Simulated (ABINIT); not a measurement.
## LiBr (Fm-3m): a self-consistent loop beyond G0W0, cycle by cycle

How far does self-consistency move the gap of LiBr (Fm-3m)?

Main program and level: ABINIT 10.8.3; PBE and many-body steps on it, plane waves.

## 1. Set-up

It takes space group Fm-3m (No. 225, cubic). The conventional cell has a = 5.501 Å, b = 5.501 Å, c = 5.501 Å, α = 90.00°, β = 90.00°, γ = 90.00°. Nearest to Li lie 6 Br at 2.75 Å. Nearest to Br lie 6 Li at 2.75 Å. Farther neighbours and most contacts between anions are not listed.

The cell and positions come from the Crystallography Open Database and are kept as given unless a step says otherwise.

## 2. Empty states on the mesh, 4×4×4 mesh, 59 bands

This step: ABINIT 10.8.3; DFT, PBE, plane waves, norm-conserving pseudopotentials.

The sums over transitions need many empty states on a uniform mesh; this step solves for them.

run.abi

```
acell 3*1.0 Angstrom
rprim 
  0.000000000000 2.750650000000 2.750650000000
  2.750650000000 0.000000000000 2.750650000000
  2.750650000000 2.750650000000 0.000000000000
ntypat 2
znucl 3 35
natom 2
typat 1 2
xred 
  0.000000000000 0.000000000000 0.000000000000
  0.500000000000 0.500000000000 0.500000000000
pp_dirpath "pseudos"
pseudos "Li.upf, Br.upf"
ecut 33
ngkpt 4 4 4
nshiftk 1
shiftk 0 0 0
kptopt 1
chksymbreak 0
iscf -2
irdden 1
istwfk *1
nband 59
nbdbuf 4
tolwfr 1e-09
nstep 60
prtvol 0
indata_prefix "in"
outdata_prefix "out"
tmpdata_prefix "tmp"
```

Command:

```bash
$ OMP_NUM_THREADS=1 mpirun -n 4 abinit run.abi > log
```

Numbers of over 12 decimals in the logs are rounded to 6 here.

The log of the run:

```text
.Version 10.8.3 of ABINIT. v10.8.2 released Aug 2026.

 Symmetries : space group Fm -3 m (#225); Bravais cF (face-center cubic)
[... echo of the input left out ...]
== DATASET  1 ==================================================================
-   mpi_nproc: 4, omp_nthreads: 1 (-1 if OMP is not activated)

--- !DatasetInfo
iteration_state: {dtset: 1, }
dimensions: {natom: 2, nkpt: 8, mband: 59, nsppol: 1, nspinor: 1, nspden: 1, mpw: 2637, }
cutoff_energies: {ecut:  33.0, pawecutdg:  -1.0, }
[...]
1.81228    1.81228    1.81228    1.84422    1.84422    1.84422    1.92619    1.92619
   1.92619    1.97432    1.97432    1.99186    1.99186    1.99186    2.02391    2.02391
   2.02391    2.04187    2.08342
 prteigrs : prtvol=0 or 1, do not print more k-points.

== END DATASET(S) ==============================================================
================================================================================

 -outvars: echo values of variables after computation  --------
            nband          59
             nkpt           8
          spgroup         225
 [... the other variables as echoed above ...]

 Calculation completed.
```

Run time: 22 s. Hardware: 4 MPI ranks of AMD EPYC 7571, shared host; peak memory 0.3 GiB.

This step gave:

| Item | Value |
| --- | --- |
| gap | 4.938 eV |
| k of the valence top | 0, 0, 0 |
| k of the conduction bottom | 0, 0, 0 |
| least direct gap | 4.938 eV |
| k points computed | 8 |
| lowest point of the top converged band, above the valence top | 54.4522 eV |

On this mesh the gap is 4.938 eV.

The density comes from a self-consistent run that is not shown.

## 3. Screening, 4×4×4 mesh, 55 bands, screening to 130.6 eV

The RPA dielectric matrix is built and inverted for each q.

This step: RPA screening on PBE, plane waves, norm-conserving pseudopotentials.

Changes to run.abi since step 2:

```diff
@@ -20,10 +20,11 @@
 chksymbreak 0
-iscf -2
-irdden 1
 istwfk *1
-nband 59
-nbdbuf 4
-tolwfr 1e-09
-nstep 60
-prtvol 0
+occopt 1
+irdwfk 1
+optdriver 3
+nband 55
+ecuteps 4.8
+inclvkb 2
+awtr 1
+symchi 1
 indata_prefix "in"
```

The log of the run:

```text
.Version 10.8.3 of ABINIT. v10.8.2 released Aug 2026.

 Symmetries : space group Fm -3 m (#225); Bravais cF (face-center cubic)
[... echo of the input left out ...]
== DATASET  1 ==================================================================
-   mpi_nproc: 4, omp_nthreads: 1 (-1 if OMP is not activated)

--- !DatasetInfo
iteration_state: {dtset: 1, }
dimensions: {natom: 2, nkpt: 8, mband: 55, nsppol: 1, nspinor: 1, nspden: 1, mpw: 2637, }
cutoff_energies: {ecut:  33.0, pawecutdg:  -1.0, }
electrons: {nelect:   1.00000000E+01, charge:   0.00000000E+00, occopt:   1.00000000E+00, tsmear:   1.00000000E-02, }

 SCREENING: Calculation of the susceptibility and dielectric matrices

 Based on a program developped by R.W. Godby, V. Olevano, G. Onida, and L. Reining.
 Incorporated in ABINIT by V. Olevano, G.-M. Rignanese, and M. Torrent.
.Using double precision arithmetic ; gwpc =  8

[... cell and pseudopotentials left out ...]
--------------------------------------------------------------------------------

 ==== K-mesh for the wavefunctions ====
 Number of points in the irreducible wedge :     8
[... list of points left out ...]
 Together with 48 symmetry operations and time-reversal symmetry
 yields    64 points in the full Brillouin Zone.

 ==== Q-mesh for the screening function ====
 Number of points in the irreducible wedge :     8
[... list of points left out ...]
 Together with 48 symmetry operations and time-reversal symmetry
 yields    64 points in the full Brillouin Zone.

 setmesh: FFT mesh size selected  =    25x   25x   25
          total number of points  =        15625

 vcoul_init : cutoff-mode = AUXILIARY_FUNCTION
 q-points for optical limit:   1
     1)      0.000010    0.000020    0.000030

- screening: taking advantage of time-reversal symmetry
- Maximum band index for partially occupied states nbvw = 5
- Remaining bands to be divided among processors   nbcw = 50
- Number of bands treated by each node ~12

 Number of electrons calculated from density =   10.0000; Expected =   10.0000
 average of density, n =  0.035601
 r_s =    1.8857
 omega_plasma =   18.2008 [eV]

 calculating chi0 at frequencies [eV] :
  1    0.000000E+00    0.000000E+00
  2    0.000000E+00    1.820075E+01

--------------------------------------------------------------------------------
  q-point number  1        q = ( 0.000000, 0.000000, 0.000000) [r.l.u.]
--------------------------------------------------------------------------------
[... chi0 elements left out ...]
 For q-point:  0.000010 0.000020 0.000030
  dielectric constant =   3.3396
  dielectric constant without local fields =   3.9502

  Average fulfillment of the sum rule on Im[epsilon] for q-point    1 :     74.96  [%]
[... wings left out ...]
  q-point number  2        q = ( 0.250000, 0.000000, 0.000000) [r.l.u.]
--------------------------------------------------------------------------------
[... chi0 elements left out ...]
  Average fulfillment of the sum rule on Im[epsilon] for q-point    2 :     87.67  [%]

 [... 6 further q-points ...]
```

The job ended after 10 s (4 MPI ranks; peak memory 0.5 GiB; 41 s of CPU time).

Numbers from this step:

```yaml
eps_infinity_with_local_fields_on_this_mesh_along_the_program_s_q_direction: 3.340
the_same_without_local_fields: 3.950
plasma_frequency: 18.20 eV
plane_waves_in_the_screening_matrix: 137
```

Local fields lower ε∞ by 15 %. On a Γ-centred mesh this coarse the value itself is usually too large, while a short band sum pulls it down.

## 4. G0W0

The self-energy is evaluated for the states that the input lists, and the levels follow from it, in one-shot runs by the linearised quasiparticle equation.

This step: G0W0 on PBE, plane waves, norm-conserving pseudopotentials.

Changes to run.abi since step 3:

```diff
@@ -23,8 +23,15 @@
 irdwfk 1
-optdriver 3
+optdriver 4
 nband 55
+gwcalctyp 0
+ecutsigx 33
+symsigma 1
+nkptgw 1
+kptgw 
+  0.0000000000 0.0000000000 0.0000000000
+bdgw 
+  3 9
 ecuteps 4.8
-inclvkb 2
-awtr 1
-symchi 1
+irdscr 1
+ppmodel 1
 indata_prefix "in"
```

The log of the run:

```text
.Version 10.8.3 of ABINIT. v10.8.2 released Aug 2026.

 Symmetries : space group Fm -3 m (#225); Bravais cF (face-center cubic)
[... echo of the input left out ...]
== DATASET  1 ==================================================================
-   mpi_nproc: 4, omp_nthreads: 1 (-1 if OMP is not activated)

--- !DatasetInfo
iteration_state: {dtset: 1, }
dimensions: {natom: 2, nkpt: 8, mband: 55, nsppol: 1, nspinor: 1, nspden: 1, mpw: 2637, }
cutoff_energies: {ecut:  33.0, pawecutdg:  -1.0, }
electrons: {nelect:   1.00000000E+01, charge:   0.00000000E+00, occopt:   1.00000000E+00, tsmear:   1.00000000E-02, }

 SIGMA: Calculation of the GW corrections

 Based on a program developped by R.W. Godby, V. Olevano, G. Onida, and L. Reining.
 Incorporated in ABINIT by V. Olevano, G.-M. Rignanese, and M. Torrent.
.Using double precision arithmetic ; gwpc =  8

[... cell and pseudopotentials left out ...]
--------------------------------------------------------------------------------

 ==== K-mesh for the wavefunctions ====
 Number of points in the irreducible wedge :     8
[... list of points left out ...]
 Together with 48 symmetry operations and time-reversal symmetry
 yields    64 points in the full Brillouin Zone.

 ==== Q-mesh for screening function ====
 Number of points in the irreducible wedge :     8
[... list of points left out ...]
 Together with 48 symmetry operations and time-reversal symmetry
 yields    64 points in the full Brillouin Zone.

 vcoul_init : cutoff-mode = AUXILIARY_FUNCTION
 q-points for optical limit:   1
     1)      0.000010    0.000020    0.000030
 setmesh: FFT mesh size selected  =    40x   40x   40
          total number of points  =        64000

 Number of electrons calculated from density =   10.0000; Expected =   10.0000
 average of density, n =  0.035601
 r_s =    1.8857
 omega_plasma =   18.2008 [eV]

 === KS Band Gaps ===
  >>>> For spin  1
   Minimum direct gap =   4.9381 [eV], located at k-point      :   0.0000  0.0000  0.0000
   Fundamental gap    =   4.9381 [eV], Top of valence bands at :   0.0000  0.0000  0.0000
                                       Bottom of conduction at :   0.0000  0.0000  0.0000
 SIGMA fundamental parameters:
 PLASMON POLE MODEL  1
 number of plane-waves for SigmaX                 2637
 number of plane-waves for SigmaC and W            137
 number of plane-waves for wavefunctions          2637
 number of bands                                    55
 number of independent spin polarizations            1
 number of spinorial components                      1
 number of k-points in IBZ                           8
 number of q-points in IBZ                           8
 number of symmetry operations                      48
 number of k-points in BZ                           64
 number of q-points in BZ                           64
 number of frequencies for dSigma/dE                 9
 frequency step for dSigma/dE [eV]                0.25
 number of omega for Sigma on real axis              0
 max omega for Sigma on real axis  [eV]           0.00
 zcut for avoiding poles [eV]                     0.10

 EPSILON^-1 parameters (SCR file):
 dimension of the eps^-1 matrix on file            137
 dimension of the eps^-1 matrix used               137
 number of plane-waves for wavefunctions          2637
 number of bands                                    55
 number of q-points in IBZ                           8
 number of frequencies                               2
 number of real frequencies                          1
 number of imag frequencies                          1

 matrix elements of self-energy operator (all in [eV])

 Perturbative Calculation

--- !SelfEnergy_ee
iteration_state: {dtset: 1, }
kpoint     : [   0.000,    0.000,    0.000, ]
spin       : 1
KS_gap     :    4.938
QP_gap     :    6.934
Delta_QP_KS:    1.996
data: !SigmaeeData |
     Band     E0 <VxcDFT>   SigX SigC(E0)      Z dSigC/dE  Sig(E)    E-E0       E
        3   0.621 -13.199 -16.749   2.057   0.809  -0.237 -14.406  -1.207  -0.586
        4   0.621 -13.199 -16.749   2.057   0.809  -0.237 -14.406  -1.207  -0.586
        5   0.621 -13.199 -16.749   2.057   0.809  -0.237 -14.406  -1.207  -0.586
        6   5.559  -8.498  -4.276  -3.284   0.841  -0.189  -7.709   0.789   6.348
        7  11.140  -8.410  -3.721  -3.528   0.834  -0.199  -7.441   0.969  12.109
        8  11.140  -8.410  -3.721  -3.528   0.834  -0.199  -7.441   0.969  12.109
        9  11.140  -8.410  -3.721  -3.528   0.834  -0.199  -7.441   0.969  12.109

== END DATASET(S) ==============================================================
================================================================================

 -outvars: echo values of variables after computation  --------
           etotal      0.0000000000E+00
            nband          55
             nkpt           8
          spgroup         225
 [... the other variables as echoed above ...]

 Calculation completed.
```

Wall time 6.4 s (4 MPI ranks); peak memory 0.5 GiB.

This step gave:

```yaml
g0w0_gap_on_the_points_computed: 6.934 eV
starting_gap_on_the_mesh: 4.938 eV
k_of_the_valence_top: 0, 0, 0
k_of_the_conduction_bottom: 0, 0, 0
z_at_the_valence_top: 0.809
z_at_the_conduction_bottom: 0.841
least_direct_g0w0_gap_on_the_computed_points: 6.934 eV
```

The gap on the mesh goes from 4.94 eV to 6.93 eV, a correction of +2.00 eV.

## 5. evGW0, cycle 1

This step: evGW0 on PBE, plane waves, norm-conserving pseudopotentials.

Changes to run.abi since step 4:

```diff
@@ -25,10 +25,24 @@
 nband 55
-gwcalctyp 0
+gwcalctyp 10
 ecutsigx 33
 symsigma 1
-nkptgw 1
+nkptgw 8
 kptgw 
   0.0000000000 0.0000000000 0.0000000000
+  0.2500000000 0.0000000000 0.0000000000
+  0.5000000000 0.0000000000 0.0000000000
+  0.2500000000 0.2500000000 0.0000000000
+  0.5000000000 0.2500000000 0.0000000000
+  -0.2500000000 0.2500000000 0.0000000000
+  0.5000000000 0.5000000000 0.0000000000
+  -0.2500000000 0.5000000000 0.2500000000
 bdgw 
-  3 9
+  1 15
+  1 15
+  1 15
+  1 15
+  1 15
+  1 15
+  1 15
+  1 15
 ecuteps 4.8
```

The log of the run:

```text
.Version 10.8.3 of ABINIT. v10.8.2 released Aug 2026.

 Symmetries : space group Fm -3 m (#225); Bravais cF (face-center cubic)
[... echo of the input left out ...]
== DATASET  1 ==================================================================
-   mpi_nproc: 4, omp_nthreads: 1 (-1 if OMP is not activated)

--- !DatasetInfo
iteration_state: {dtset: 1, }
dimensions: {natom: 2, nkpt: 8, mband: 55, nsppol: 1, nspinor: 1, nspden: 1, mpw: 2637, }
cutoff_energies: {ecut:  33.0, pawecutdg:  -1.0, }
electrons: {nelect:   1.00000000E+01, charge:   0.00000000E+00, occopt:   1.00000000E+00, tsmear:   1.00000000E-02, }

 SIGMA: Calculation of the GW corrections

 Based on a program developped by R.W. Godby, V. Olevano, G. Onida, and L. Reining.
 Incorporated in ABINIT by V. Olevano, G.-M. Rignanese, and M. Torrent.
.Using double precision arithmetic ; gwpc =  8

[... cell and pseudopotentials left out ...]
--------------------------------------------------------------------------------

 ==== K-mesh for the wavefunctions ====
 Number of points in the irreducible wedge :     8
[... list of points left out ...]
 Together with 48 symmetry operations and time-reversal symmetry
 yields    64 points in the full Brillouin Zone.

 ==== Q-mesh for screening function ====
 Number of points in the irreducible wedge :     8
[... list of points left out ...]
 Together with 48 symmetry operations and time-reversal symmetry
 yields    64 points in the full Brillouin Zone.

 vcoul_init : cutoff-mode = AUXILIARY_FUNCTION
 q-points for optical limit:   1
     1)      0.000010    0.000020    0.000030
 setmesh: FFT mesh size selected  =    40x   40x   40
          total number of points  =        64000

 Number of electrons calculated from density =   10.0000; Expected =   10.0000
[...]
QP_gap     :    9.631
Delta_QP_KS:    2.250
data: !SigmaeeData |
     Band     E_DFT   <VxcDFT>   E(N-1)  <Hhartree>   SigX  SigC[E(N-1)]    Z     dSigC/dE  Sig[E(N)]  DeltaE  E(N)_pert E(N)_diago
[...]
--- !SelfEnergy_ee
iteration_state: {dtset: 1, }
kpoint     : [  -0.250,    0.500,    0.250, ]
spin       : 1
KS_gap     :    9.153
QP_gap     :   11.554
Delta_QP_KS:    2.401
data: !SigmaeeData |
     Band     E_DFT   <VxcDFT>   E(N-1)  <Hhartree>   SigX  SigC[E(N-1)]    Z     dSigC/dE  Sig[E(N)]  DeltaE  E(N)_pert E(N)_diago
[...]
14    21.697    -8.167    21.697    29.864    -2.126    -5.161     0.728    -0.374    -7.527     0.640    22.337    22.576
       15    21.697    -8.167    21.697    29.864    -2.126    -5.161     0.728    -0.374    -7.527     0.640    22.337    22.576

 New Fermi energy :        1.033642E-01 Ha ,    2.812683E+00 eV
 New Exchange energy :    -4.050859E+00 Ha ,   -1.102295E+02 eV

 === QP Band Gaps ===
  >>>> For spin  1
   Minimum direct gap =   7.3693 [eV], located at k-point      :   0.0000  0.0000  0.0000
   Fundamental gap    =   7.3693 [eV], Top of valence bands at :   0.0000  0.0000  0.0000
                                       Bottom of conduction at :   0.0000  0.0000  0.0000

 writing QP data on file : out_QPS

 Convergence of QP corrections
 >>>>> For spin  1 <<<<<
.  kptgw no:  1; Maximum DeltaE = (  -7.640   0.010) for band index:  1
.  kptgw no:  2; Maximum DeltaE = (  -7.596   0.008) for band index:  1
.  kptgw no:  3; Maximum DeltaE = (  -7.598   0.005) for band index:  1
[...]
.  kptgw no:  7; Maximum DeltaE = (  -7.623  -0.002) for band index:  1
.  kptgw no:  8; Maximum DeltaE = (  -7.621  -0.001) for band index:  1

== END DATASET(S) ==============================================================
================================================================================

 -outvars: echo values of variables after computation  --------
           etotal      0.0000000000E+00
            nband          55
             nkpt           8
          spgroup         225
 [... the other variables as echoed above ...]

 Calculation completed.
```

Wall time 75 s (4 MPI ranks); peak memory 1.1 GiB.

This step gave:

```
quasiparticle gap on the mesh                         : 7.369 eV
gap of the density functional on the mesh             : 4.938 eV
k of the valence top                                  : 0, 0, 0
k of the conduction bottom                            : 0, 0, 0
Z at the valence top                                  : 0.809
Z at the conduction bottom                            : 0.841
least direct quasiparticle gap on the computed points : 7.369 eV
```

Against G0W0 in ABINIT (4×4×4 mesh, 55 bands, screening to 130.6 eV, Godby-Needs plasmon pole), the gap moves by +0.435 eV. This first cycle still uses the starting levels; it takes the full correction, at all points of the mesh, and its linearised value is 6.934 eV.

## 6. evGW0, cycle 2

The corrected levels of the last cycle go back in.

Changes to run.abi since step 5:

```diff
@@ -50,2 +50,3 @@
 ppmodel 1
+irdqps 1
 indata_prefix "in"
```

The log of the run:

```text
.Version 10.8.3 of ABINIT. v10.8.2 released Aug 2026.

 Symmetries : space group Fm -3 m (#225); Bravais cF (face-center cubic)
[... echo of the input left out ...]
== DATASET  1 ==================================================================
-   mpi_nproc: 4, omp_nthreads: 1 (-1 if OMP is not activated)

--- !DatasetInfo
iteration_state: {dtset: 1, }
dimensions: {natom: 2, nkpt: 8, mband: 55, nsppol: 1, nspinor: 1, nspden: 1, mpw: 2637, }
cutoff_energies: {ecut:  33.0, pawecutdg:  -1.0, }
[...]
.  kptgw no:  3; Maximum DeltaE = (  -0.329  -0.066) for band index:  2
[...]
.  kptgw no:  7; Maximum DeltaE = (  -0.489  -0.056) for band index:  2
.  kptgw no:  8; Maximum DeltaE = (  -0.522  -0.030) for band index:  2

== END DATASET(S) ==============================================================
================================================================================

 -outvars: echo values of variables after computation  --------
           etotal      0.0000000000E+00
            nband          55
             nkpt           8
          spgroup         225
 [... the other variables as echoed above ...]

 Calculation completed.
```

Wall time 77 s (4 MPI ranks); peak memory 1.1 GiB; 5.1 min of CPU time.

Numbers from this step:

* quasiparticle gap on the mesh: 7.235 eV
* gap of the density functional on the mesh: 4.938 eV
* k of the valence top: 0, 0, 0
* k of the conduction bottom: 0, 0, 0
* least direct quasiparticle gap on the computed points: 7.235 eV

Against the cycle before, the gap moves by −0.134 eV.

(Part 1 of 3 ends here.)

[Paths, hosts, dates, memory and timing lines, banners, echoed tables and standing remarks are left out of the program output.]

[Logs are printed without paths, hosts, clocks, repeated set-up lines and the standing remarks that a program may print on its own settings, such as how far it seeks lower states.]

[Runs of the session that timed out or met a known fault of the program may be left out.]

[Hosts, paths, dates, database ids (printed as entryN), source tags and the programs' standing remarks are cut or masked in the printed files.]

[G0W0 gaps are taken among the corrected bands and points alone; a level outside them can change the order at an edge.]

[Where the unnamed code stands beside ABINIT at settings called matched, ABINIT's density can come from a denser mesh and the files from another edition; pairs whose starting gaps differed by over 0.03 eV were left out, so agreement reads better than it is.]
